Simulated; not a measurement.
**Monolayer EuBrO: surface electronic structure**

Aim: the bands that angle-resolved photoemission would see on monolayer EuBrO, and the vacuum level. Spin–orbit coupling is left out of the bands unless a step names it.

Method: DFT, LDA+U, plane-wave PAW, default files, scalar-relativistic.

### Step 1. Starting point

It takes space group P4/nmm (No. 129, tetragonal). The conventional cell has a = 3.924 Å, b = 3.924 Å, c = 8.015 Å, α = 90.00°, β = 90.00°, γ = 90.00°. Nearest to Eu lie 4 O at 2.28 Å and 6 Br at 3.18 to 4.13 Å and 8 Eu at 3.62 to 3.92 Å. Nearest to Br lie 6 Eu at 3.18 to 4.13 Å. Nearest to O lie 4 Eu at 2.28 Å. Farther neighbours and most contacts between anions are not listed.

### Step 2. The crystal that the slab is cut from

The crystal itself, as given and without relaxation, is the reference for what the surface changes.

input.yaml

```yaml
crystal:
  lattice:
    - [3.924, 0.0, 0.0]
    - [0.0, 3.924, 0.0]
    - [0.0, 0.0, 8.015]
  atoms:
    - { symbol: Eu, position: [0.5, 0.0, 0.855], spin: 7.0 }
    - { symbol: Eu, position: [0.0, 0.5, 0.145], spin: 7.0 }
    - { symbol: Br, position: [0.5, 0.0, 0.34] }
    - { symbol: Br, position: [0.0, 0.5, 0.66] }
    - { symbol: O, position: [0.5, 0.5, 0.0] }
    - { symbol: O, position: [0.0, 0.0, 0.0] }
magnetization:
  spin_polarized: true
kpoints:
  mp_grid: { grid: [8, 8, 4] }
scf:
  occupations: { method: fermi_dirac, width: 0.02 }
  n_extra_bands: 12
hamiltonian:
  xc: lda
  pseudopotentials: { kind: paw }
  hubbard: [{ species: Eu, l: f, u_eff: 6 }]
output:
  forces: true
  stress: true
  efg: { contact_densities: true }
  dos:
    projected: true
    de: 0.05
    e_range: [-30, 12]
    nscf_kmesh: { grid: [10, 10, 6] }
```

Launch:

```console
$ dft run input.yaml --threads 4 --pin off --max-ram 12288MiB --backend cpu --events-out ev --progress --plain --runs-dir out
```

Numbers of over 12 decimals in the logs are rounded to 6 here.

Log:

```text
Warning: the band count 42 (scf.n_extra_bands) hosts the net moment |M| = 14.0000 μB (N_el = 60) but caps the reachable moment at 2·n_bands − N_el = 24.0000 μB, below the 45 bands that the automatic rule leaves for it — a moment growing past the seed, or the majority channel's smearing tail, pins there with fewer empty majority states than that count leaves; raise or omit scf.n_extra_bands unless the cap is intended
Eu: projections on atomic orbitals take those of the free atom [Kr 4d10] 4f7 5s2 5p6 5d0 6s2, of charge +0.00 (hamiltonian.pseudopotentials.projection_atoms); the dataset's partial waves leave at most 1.0e-3 of an orbital's norm unspanned inside its sphere
Br: projections on atomic orbitals take those of the free atom [Ar 3d10] 4s2 4p5, of charge +0.00 (hamiltonian.pseudopotentials.projection_atoms); the dataset's partial waves leave at most 2.8e-6 of an orbital's norm unspanned inside its sphere
O: projections on atomic orbitals take those of the free atom [He] 2s2 2p4, of charge +0.00 (hamiltonian.pseudopotentials.projection_atoms); the dataset's partial waves leave at most 1.9e-8 of an orbital's norm unspanned inside its sphere
scf.n_extra_bands = 12 over 30 filled bands (N_el = 60.0): the run solves 42 bands
Eu: output.efg is read without spin–orbit coupling, which moves field gradients at and beside such atoms by some per cent and up to a factor of two; PAW files take it under magnetization.noncollinear and magnetization.spin_orbit
Engine: dft, aarch64-unknown-linux-gnu
Pseudopotentials: kind: paw
Pseudopotential: Eu, paw, valence charge 17, recommended cutoff 420 eV (normal), Eu.paw
Pseudopotential: Br, paw, valence charge 7, recommended cutoff 420 eV (normal), Br.paw
Pseudopotential: O, paw, valence charge 6, recommended cutoff 420 eV (normal), O.paw
Functional definition: SPW92
  exchange = slater_x
  correlation = pw_c
Crystal: 6 atoms, lattice volume = 123.413 Å³
Basis set: ecut = 420 eV, 2435 PW (Γ)
Bands: 48, of which v1, the nominal top of the filled ones, is band 30 counted from 1 (29 counted from 0)
Symmetry: 16 space group operations
Space group: P4/nmm (ITA 129), of the structure as read, at distance tolerance 5.0e-5 Å
Magnetic group: BNS 129.411 (UNI 1071), of the structure as read, at distance tolerance 5.0e-5 Å
k-points: 45 of 256
Non-local potential: Eu, projectors of the file, l = 0: 3, l = 1: 2, l = 2: 2, l = 3: 3
Non-local potential: Br, projectors of the file, l = 0: 2, l = 1: 2, l = 2: 2
Non-local potential: O, projectors of the file, l = 0: 2, l = 1: 2, l = 2: 1
PAW form: soft (Blöchl's): semilocal exchange-correlation on the pseudo side does not see the compensation charge
PAW frozen core: Eu, regenerated for the run's functional, and the local potential with it (the file was generated under x = pbe(κ = 0.804, μ = 0.219515), c = pbe(β = 0.066725))
PAW frozen core: Br, regenerated for the run's functional, and the local potential with it (the file was generated under x = pbe(κ = 0.804, μ = 0.219515), c = pbe(β = 0.066725))
PAW frozen core: O, regenerated for the run's functional, and the local potential with it (the file was generated under x = pbe(κ = 0.804, μ = 0.219515), c = pbe(β = 0.066725))
PAW one-centre angular grid: Eu, 590 points (default); XC on 64 Gauss nodes
PAW one-centre angular grid: Br, 110 points (default); XC on 64 Gauss nodes
PAW one-centre angular grid: O, 110 points (default); XC on 64 Gauss nodes
Initial density: superposition of atomic densities (chi_scale 0.1, normalization cell, long waves kept (reshape's long-wave potential 0.71 eV rms))
Initial wavefunctions: pseudopotential atomic-orbital guess
Functional: x = slater, c = lda
SCF iter   1: F=—  HF=-23636.823367 eV  |F-HF|=—  |Δ(HF+E_count)|=         —  Δρ=5.23e-2 (↑4.56e-2 ↓5.23e-2)  dr2=1.19e1  dr2_m=9.13e-1  M=12.019 μB ∫|m|=14.097 μB  β_m=0.30  ethr=3.10e-3  ⟨swp⟩=6.1  Hψ=17964  notcnv=0  defer=68
preconditioner: auto → Kerker (q_TF=auto, 2.419 Å⁻¹)  [metal: Δε(μ)=0.034 eV  Ē_g=14.921 eV  σ=0.020 eV  W_gap=0.38  n_scr=38 (ndim 8)  ℏωp=25.0 eV  f_vac=0.001  D(μ)=0.88/eV (n_scr^D=2)]
spin=Collinear: Kerker preconditioning applied to the charge; magnetization (m = ρ↑ − ρ↓) channel mixes plain (no charge-response kernel on spin).
SCF iter   2: F=—  HF=-23635.786655 eV  |F-HF|=—  |Δ(HF+E_count)|=    1.04e0  Δρ=2.99e-2 (↑2.23e-2 ↓2.99e-2)  dr2=2.29e0  dr2_m=5.21e-1  M=12.003 μB ∫|m|=14.196 μB  β_m=0.41  ethr=3.10e-3  ⟨swp⟩=2.5  Hψ=9107  notcnv=0
preconditioner: auto → Resta (q_TF=auto, 2.419 Å⁻¹)  ε∞=3.9  [insulator: Δε(μ)=0.046 eV  Ē_g=14.685 eV  σ=0.020 eV  W_gap=0.52  n_scr=38 (ndim 8)  ℏωp=25.0 eV  f_vac=0.000  D(μ)=0.90/eV (n_scr^D=2)  ε∞_Penn≈3.9]
spin=Collinear: Resta preconditioning applied to the charge; magnetization (m = ρ↑ − ρ↓) channel mixes plain (no charge-response kernel on spin).
SCF iter   3: F=—  HF=-23635.945254 eV  |F-HF|=—  |Δ(HF+E_count)|=   1.59e-1  Δρ=1.99e-2 (↑1.99e-2 ↓1.31e-2)  dr2=3.51e-1  dr2_m=2.18e-1  M=12.000 μB ∫|m|=14.472 μB  β_m=0.69  ethr=3.10e-3  ⟨swp⟩=2.7  Hψ=7506  notcnv=0
SCF iter   4: F=—  HF=-23636.237597 eV  |F-HF|=—  |Δ(HF+E_count)|=   2.92e-1  Δρ=6.78e-3 (↑6.78e-3 ↓4.51e-3)  dr2=3.73e-1  dr2_m=6.57e-3  M=12.000 μB ∫|m|=14.786 μB  β_m=0.66  ethr=5.86e-4  ⟨swp⟩=3.9  Hψ=12264  notcnv=0  defer=1
SCF iter   5: F=—  HF=-23636.138075 eV  |F-HF|=—  |Δ(HF+E_count)|=   9.95e-2  Δρ=6.12e-3 (↑6.12e-3 ↓1.56e-3)  dr2=5.55e-2  dr2_m=1.43e-2  M=12.000 μB ∫|m|=14.865 μB  β_m=0.71  ethr=5.86e-4  ⟨swp⟩=3.4  Hψ=7227  notcnv=0
SCF iter   6: F=—  HF=-23636.237607 eV  |F-HF|=—  |Δ(HF+E_count)|=   9.95e-2  Δρ=5.59e-3 (↑5.59e-3 ↓8.21e-4)  dr2=6.59e-2  dr2_m=9.26e-3  M=12.000 μB ∫|m|=14.721 μB  β_m=0.51  ethr=9.26e-5  ⟨swp⟩=4.1  Hψ=9780  notcnv=0  defer=2
SCF iter   7: F=—  HF=-23636.225018 eV  |F-HF|=—  |Δ(HF+E_count)|=   1.26e-2  Δρ=3.55e-3 (↑3.55e-3 ↓5.53e-4)  dr2=2.18e-2  dr2_m=3.80e-3  M=12.000 μB ∫|m|=14.742 μB  β_m=0.75  ethr=9.26e-5  ⟨swp⟩=3.1  Hψ=6612  notcnv=0  defer=1
SCF iter   8: F=—  HF=-23636.274414 eV  |F-HF|=—  |Δ(HF+E_count)|=   4.94e-2  Δρ=2.15e-3 (↑2.15e-3 ↓2.96e-4)  dr2=8.47e-3  dr2_m=1.13e-3  M=12.000 μB ∫|m|=14.657 μB  β_m=0.85  ethr=3.63e-5  ⟨swp⟩=4.9  Hψ=12104  notcnv=0  defer=4
SCF iter   9: F=—  HF=-23636.297659 eV  |F-HF|=—  |Δ(HF+E_count)|=   2.32e-2  Δρ=8.00e-4 (↑8.00e-4 ↓1.16e-4)  dr2=1.05e-3  dr2_m=1.85e-4  M=12.000 μB ∫|m|=14.597 μB  β_m=0.92  ethr=1.41e-5  ⟨swp⟩=4.0  Hψ=11394  notcnv=0
SCF iter  10: F=—  HF=-23636.314009 eV  |F-HF|=—  |Δ(HF+E_count)|=   1.64e-2  Δρ=1.62e-3 (↑1.62e-3 ↓4.69e-5)  dr2=3.54e-3  dr2_m=7.76e-4  M=12.000 μB ∫|m|=14.539 μB  β_m=0.46  ethr=1.74e-6  ⟨swp⟩=2.7  Hψ=9402  notcnv=0  recentre
[...]
SCF iter  18: F=—  HF=-23637.713871 eV  |F-HF|=—  |Δ(HF+E_count)|=   1.06e-2  Δρ=5.68e-4 (↑5.68e-4 ↓1.15e-4)  dr2=2.99e-4  dr2_m=1.04e-4  M=12.000 μB ∫|m|=12.296 μB  β_m=0.90  ethr=1.04e-6  ⟨swp⟩=2.4  Hψ=8949  notcnv=0
SCF iter  19: F=—  HF=-23637.714578 eV  |F-HF|=—  |Δ(HF+E_count)|=   7.07e-4  Δρ=1.86e-4 (↑1.86e-4 ↓2.17e-5)  dr2=4.85e-5  dr2_m=9.90e-6  M=12.000 μB ∫|m|=12.300 μB  β_m=0.95  ethr=4.99e-7  ⟨swp⟩=2.4  Hψ=8313  notcnv=0
Bands: 42, of which v1, the nominal top of the filled ones, is band 30 counted from 1 (29 counted from 0)
Initial density: handed on by an earlier stage of this run
SCF iter   1: F=—  HF=-23637.880990 eV  |F-HF|=—  |Δ(HF+E_count)|=         —  Δρ=1.80e-2 (↑1.80e-2 ↓4.44e-4)  dr2=7.23e-2  dr2_m=9.56e-2  M=12.000 μB ∫|m|=12.386 μB  ethr=1.67e-6  ⟨swp⟩=10.7  Hψ=26424  notcnv=0  defer=162
iteration 1: the SCF starts in the orbital order of the open f shells that the search before it chose, by its bands or by converging an SCF in each of two, with that order's moments; no other order was found more than 0.2 meV higher (one found slightly lower counts as degenerate)
preconditioner: auto → Resta (q_TF=auto, 2.419 Å⁻¹)  ε∞=4.6  [insulator: Δε(μ)=3.926 eV  Ē_g=13.141 eV  σ=0.020 eV  W_gap=1.00  n_scr=38 (ndim 8)  ℏωp=25.0 eV  f_vac=0.008  D(μ)=0.00/eV (n_scr^D=0)  ε∞_Penn≈4.6]
spin=Collinear: Resta preconditioning applied to the charge; magnetization (m = ρ↑ − ρ↓) channel mixes plain (no charge-response kernel on spin).
SCF iter   2: F=—  HF=-23637.913210 eV  |F-HF|=—  |Δ(HF+E_count)|=   3.22e-2  Δρ=5.64e-3 (↑5.64e-3 ↓3.44e-3)  dr2=9.37e-2  dr2_m=2.87e-3  M=12.000 μB ∫|m|=12.337 μB  β_m=0.30  ethr=1.67e-6  ⟨swp⟩=5.7  Hψ=15342  notcnv=0
SCF iter   3: F=—  HF=-23637.889738 eV  |F-HF|=—  |Δ(HF+E_count)|=   2.35e-2  Δρ=8.73e-4 (↑8.73e-4 ↓7.71e-4)  dr2=3.34e-3  dr2_m=6.63e-5  M=12.000 μB ∫|m|=12.366 μB  β_m=0.32  ethr=1.67e-6  ⟨swp⟩=3.9  Hψ=11634  notcnv=0  defer=34
SCF iter   4: F=—  HF=-23637.888965 eV  |F-HF|=—  |Δ(HF+E_count)|=   7.73e-4  Δρ=4.36e-4 (↑3.28e-4 ↓4.36e-4)  dr2=3.74e-4  dr2_m=3.01e-5  M=12.000 μB ∫|m|=12.375 μB  β_m=0.57  ethr=1.67e-6  ⟨swp⟩=2.5  Hψ=7986  notcnv=0  defer=48
SCF iter   5: F=—  HF=-23637.888980 eV  |F-HF|=—  |Δ(HF+E_count)|=   1.55e-5  Δρ=1.91e-4 (↑1.91e-4 ↓1.08e-4)  dr2=4.27e-5  dr2_m=9.61e-6  M=12.000 μB ∫|m|=12.380 μB  β_m=0.68  ethr=6.23e-7  ⟨swp⟩=2.3  Hψ=7248  notcnv=0  defer=48
SCF iter   6: F=—  HF=-23637.889021 eV  |F-HF|=—  |Δ(HF+E_count)|=   4.02e-5  Δρ=1.35e-4 (↑1.35e-4 ↓4.19e-5)  dr2=1.87e-5  dr2_m=5.41e-6  M=12.000 μB ∫|m|=12.383 μB  β_m=0.73  ethr=7.12e-8  ⟨swp⟩=2.0  Hψ=6409  notcnv=0  defer=48
SCF iter   7: F=—  HF=-23637.889021 eV  |F-HF|=—  |Δ(HF+E_count)|=   6.38e-9  Δρ=2.37e-5 (↑2.37e-5 ↓5.92e-6)  dr2=7.03e-7  dr2_m=1.87e-7  M=12.000 μB ∫|m|=12.384 μB  β_m=0.84  ethr=3.12e-8  ⟨swp⟩=2.2  Hψ=6140  notcnv=0  defer=48
SCF iter   8: F=-23637.889021 eV  HF=-23637.889021 eV  |F-HF|=1.49e-8  |Δ(HF+E_count)|=  2.26e-10  Δρ=5.23e-6 (↑1.30e-6 ↓5.23e-6)  dr2=2.29e-8  dr2_m=9.39e-9  M=12.000 μB ∫|m|=12.384 μB  ethr=1.67e-10  ⟨swp⟩=8.3  Hψ=21439  notcnv=0
SCF 1 converged in 8 iterations: F = -23637.889021 eV  dr2 = 2.29e-8
  greatest PAW one-centre occupation: 1.000 electrons in one spin orbital (limit 2), on the Eu atom at site 1 (counted from 0), in its partial waves of l = 0
NSCF: frozen V_eff on 84 k-points
SCF converged after 27 iterations (19 of them in the search for the orbital order of the open f shells)
Magnetization: 12.0000 μB (36.0000 up, 24.0000 down)
Absolute magnetization: 12.3835 μB (∫|ρ↑−ρ↓|, with the PAW one-centre terms)
Spin contamination: 0.0580 ħ² per cell (⟨S²⟩ above its minimum at these occupations)
Per-site moments (μB) at R_I (Å): [(5.868332, 0.940653), (5.868332, 0.940653), (-0.021109, 1.313644), (-0.021109, 1.313644), (-0.069355, 0.940653), (-0.069355, 0.940653)]
Free energy (F): -23637.889021 eV
Harris-Foulkes:  -23637.889021 eV  (|F-HF|=1.49e-8)
Internal energy: -23637.889021 eV  (E = F + TS)
E sigma→0 (E₀):  -23637.889021 eV
Fermi energy:    7.936688 eV
--- Per-component energies (eV) ---
  E_band       = -144.406680
  E_kinetic    = 1358.894938
  E_local      = -7002.823618  (includes V_loc(G=0)·N_el)
  E_nonlocal   = 1110.807459
  E_hartree    = 2869.791431
  E_xc         = -1041.198877
  E_vxc        = -829.552083  (∫ρ·V_xc dr)
  E_hubbard    = 0.976799  (on-site DFT+U / exact-exchange correction)
  E_vhub       = -34.729306  (the Hubbard potential's part of the band-sum identity)
  E_paw        = -16945.080737  (= ΣΔE_a)
  E_vpaw       = -486.588725  (= ΣTr[D̂ρ^β])
  E_aug_tail   = 0.004978  (compensation charges beyond the density's cutoff)
  E_ewald      = -3992.138036
  E_core_change = 2.876642  (= ΣΔE_core)
  E_smearing   = -0.000000  (= −TS)
  E_closure    = 0.000000  (closes the sum)
  Σ components = -23637.889021   (vs F -23637.889021, Δ=0.00e0)
--- Forces (eV/Å), atoms counted from 1 ---
  atom   1  Eu     0.00000000     0.00000000     0.33462926
  atom   2  Eu    -0.00000000     0.00000000    -0.33462926
  atom   3  Br     0.00000000     0.00000000    -0.02489959
  atom   4  Br    -0.00000000     0.00000000     0.02489959
  atom   5  O     -0.00000000     0.00000000    -0.00000000
  atom   6  O      0.00000000     0.00000000     0.00000000
  max |Σ_I F_I| component: 2.78e-17 eV/Å
--- Stress (GPa, compression-positive) ---
       -4.907572       0.000000      -0.000000
        0.000000      -4.907572       0.000000
       -0.000000      -0.000000      -2.568061
  P = ⅓ Tr σ = -4.1277 GPa (-41.277 kbar)
--- PAW observables at the nuclei: V_zz in 10²¹ V/m², potentials from the cell's mean, atoms counted from 1 ---
  atom   1  Eu V_zz =   +14.297726   η = 0.0000   by run symmetry: allowed
            electrostatic potential = -11491.653647 V   contact ρ = 3663989.539947 e/Å³   contact ρ_s (e/Å³): all electrons +0.902636, valence +53.700494
  atom   2  Eu V_zz =   +14.297726   η = 0.0000   by run symmetry: allowed
            electrostatic potential = -11491.653647 V   contact ρ = 3663989.539947 e/Å³   contact ρ_s (e/Å³): all electrons +0.902636, valence +53.700494
  atom   3  Br V_zz =    -7.644241   η = 0.0000   by run symmetry: allowed
            electrostatic potential = -4911.848161 V   contact ρ = 291863.544468 e/Å³   contact ρ_s (e/Å³): all electrons +0.008452, valence +0.022679
  atom   4  Br V_zz =    -7.644241   η = 0.0000   by run symmetry: allowed
            electrostatic potential = -4911.848161 V   contact ρ = 291863.544468 e/Å³   contact ρ_s (e/Å³): all electrons +0.008452, valence +0.022679
  atom   5  O  V_zz =    -0.295360   η = 0.0000   by run symmetry: allowed
            electrostatic potential = -625.647927 V   contact ρ = 2124.859705 e/Å³   contact ρ_s (e/Å³): all electrons -0.333925, valence -0.457272
  atom   6  O  V_zz =    -0.295360   η = 0.0000   by run symmetry: allowed
            electrostatic potential = -625.647927 V   contact ρ = 2124.859705 e/Å³   contact ρ_s (e/Å³): all electrons -0.333925, valence -0.457272
--- Band table (eV; the first three rows and the last of 90) ---
  k-point 0 ↑: bands = [... 26 lower, 4.5903, 4.6982, 5.4183, 6.4163, 6.4163, 6.4932, 6.4932, 7.4984, ... 8 higher]
  k-point 1 ↑: bands = [... 26 lower, 4.5968, 4.6977, 5.8217, 6.2158, 6.2158, 6.7742, 6.7742, 7.3168, ... 8 higher]
  k-point 2 ↑: bands = [... 26 lower, 4.6033, 4.6965, 6.1283, 6.1283, 6.5641, 6.6201, 7.0156, 7.0156, ... 8 higher]
  k-point 44 ↓: bands = [... 26 lower, 12.9402, 12.9402, 12.9901, 12.9901, 13.1025, 13.1025, 13.1494, 13.1494, ... 8 higher]
Occupation matrices written to <dir>
```

Wall time 81 s (4 threads of Arm Neoverse V1, shared host); peak memory 0.97 GiB; 5 min of CPU time.

Numbers from this step:

```
free energy                                    : -23637.8890 eV
Fermi energy                                   : 7.937 eV
gap by band count                              : 0.6462 eV
magnetization                                  : 12.00 μB
absolute magnetization                         : 12.38 μB
site moments                                   : 5.868, 5.868, -0.02111, -0.02111, -0.06935, -0.06935 μB
symmetry operations                            : 16
pressure                                       : -4.128 GPa
zero of energy                                 : Fermi level
share of occupied states in no projected shell : 0.0031 of the occupied states in the window
DOS at the Fermi level                         : 0 states/eV/cell
```

The DOS has structure finer than the step of the table below, so its rows give means over 1 eV, whole bins alone (the curve runs from -22.5 to 4.03 eV). Peaks (eV: height): total -19.8: 19.0, -17.9: 15.0, -13.5: 19.2, -5.0: 32.4; Eu 4f -5.0: 31.8, 0.5: 7.83; Br 4p -3.0: 4.06, -2.3: 4.14, -1.8: 3.90, -1.0: 7.18; O 2p -3.1: 6.08, -2.3: 2.63, -1.8: 3.54, -1.1: 3.92; Eu 5d -13.5: 1.60, -3.7: 1.26, -3.1: 2.55, -2.4: 0.827.

The DOS by E, zero at the Fermi level; means over each step; 7 of 10 lines; values in states/eV/cell:

| E (eV) | total | Eu 4f | Br 4p | O 2p | Eu 5d | Eu 6s | Eu 6p |
| --- | --- | --- | --- | --- | --- | --- | --- |
| -21 | 1.69 | 0.00245 | 0.00577 | 0.0129 | 0.0608 | 0.0314 | 0 |
| -20 | 5.48 | 0.00355 | 0.0129 | 0.0836 | 0.0926 | 0.0519 | 0 |
| -19 | 0.759 | 0.00156 | 0.00268 | 0.0157 | 0.0479 | 0.00746 | 0 |
| -18 | 4.08 | 9.8e-4 | 0.0104 | 0.0964 | 0.0320 | 0.0118 | 0 |
| -17 | 0 | 0 | 0 | 0 | 0 | 0 | 0 |
| -16 | 0.704 | 0.00922 | 2.5e-4 | 0.00151 | 0.0900 | 0.0237 | 0.0843 |
| -15 | 2.96 | 0.0230 | 0.00157 | 0.00577 | 0.285 | 0.118 | 0.746 |
| -14 | 3.00 | 0.00747 | 0.00389 | 0.00116 | 0.271 | 0.108 | 0.164 |
| -13 | 1.33 | 0.00353 | 0.00106 | 3.3e-4 | 0.113 | 0.0255 | 0.0230 |
| -12 | 0 | 0 | 0 | 0 | 0 | 0 | 0 |
| -11 | 0 | 0 | 0 | 0 | 0 | 0 | 0 |
| -10 | 0 | 0 | 0 | 0 | 0 | 0 | 0 |
| -9 | 0 | 0 | 0 | 0 | 0 | 0 | 0 |
| -8 | 0 | 0 | 0 | 0 | 0 | 0 | 0 |
| -7 | 0 | 0 | 0 | 0 | 0 | 0 | 0 |
| -6 | 0.131 | 0.120 | 4.0e-4 | 0.00814 | 0.00116 | 7.4e-4 | 1.7e-4 |
| -5 | 11.9 | 11.5 | 0.0319 | 0.176 | 0.0384 | 0.0117 | 0.00806 |
| -4 | 2.27 | 0.0730 | 0.571 | 0.943 | 0.492 | 0.122 | 0.0262 |
| -3 | 7.00 | 0.156 | 1.94 | 3.27 | 1.31 | 0.145 | 0.112 |
| -2 | 6.91 | 0.181 | 3.39 | 2.45 | 0.623 | 0.131 | 0.0520 |
| -1 | 7.64 | 0.165 | 4.52 | 2.52 | 0.278 | 0.0293 | 0.0496 |
| 0 | 1.05 | 0.812 | 0.135 | 0.0754 | 0.0145 | 0.00197 | 0.00109 |
| 1 | 1.13 | 0.995 | 0.0140 | 0.0810 | 0.0217 | 0.00157 | 2.6e-4 |
| 2 | 0 | 0 | 0 | 0 | 0 | 0 | 0 |

This run's widths, added to any smearing of the DOS itself: Gaussian 0.1 eV, Lorentzian 0.05 eV plus 0.08 an eV of depth. Table of intensity by binding energy, zero at the Fermi level; values in % of the maximum within 13 eV:

| binding energy (eV) | 21.2 eV | 40.8 eV | 100 eV | 1486.7 eV | 5414.7 eV |
| --- | --- | --- | --- | --- | --- |
| -1 | 0.920 | 1.15 | 0.326 | 0.429 | 1.53 |
| 0 | 2.83 | 2.91 | 0.649 | 0.917 | 3.50 |
| 1 | 98.3 | 84.5 | 12.6 | 21.5 | 98.2 |
| 2 | 63.5 | 61.6 | 9.49 | 13.7 | 58.8 |
| 3 | 75.3 | 90.4 | 13.2 | 13.7 | 53.0 |
| 4 | 18.7 | 26.8 | 8.46 | 8.82 | 19.3 |
| 5 | 11.4 | 91.1 | 91.1 | 91.2 | 86.0 |
| 6 | 2.03 | 11.6 | 10.6 | 10.8 | 11.7 |
| 7 | 0.692 | 2.89 | 2.26 | 2.42 | 4.12 |
| 8 | 0.390 | 1.53 | 0.995 | 1.20 | 3.33 |
| 9 | 0.258 | 1.12 | 0.592 | 0.861 | 3.61 |
| 10 | 0.185 | 1.01 | 0.432 | 0.806 | 4.61 |
| 11 | 0.140 | 1.09 | 0.388 | 0.974 | 6.91 |
| 12 | - | 1.46 | 0.474 | 1.65 | 13.5 |
| 13 | - | 3.03 | 1.08 | 5.17 | 46.6 |
| 14 | - | 5.17 | 1.81 | 7.34 | 62.6 |
| 15 | - | 7.76 | 2.53 | 5.60 | 34.1 |
| 16 | - | 6.83 | 1.59 | 4.31 | 30.7 |
| 17 | - | 10.0 | 1.04 | 5.73 | 54.0 |
| 18 | - | 23.2 | 1.72 | 12.8 | 128 |
| 19 | - | 21.0 | 1.70 | 11.6 | 114 |
| 20 | - | 26.5 | 2.06 | 14.7 | 146 |
| 21 | - | 14.4 | 1.19 | 8.04 | 78.5 |
| 22 | - | 5.70 | 0.496 | 3.20 | 31.0 |

[end of part 1 of 4]

[Logs are printed without paths, hosts, clocks, repeated set-up lines and the standing remarks that a program may print on its own settings, such as how far it seeks lower states.]

[Hosts, paths, dates, database ids (printed as entryN), source tags and the programs' standing remarks are cut or masked in the printed files.]

[Maps of the electrostatic potential energy from the program leave out the sawtooth potential of an applied field or a dipole correction, so their vacuum need not be flat; work functions include it.]
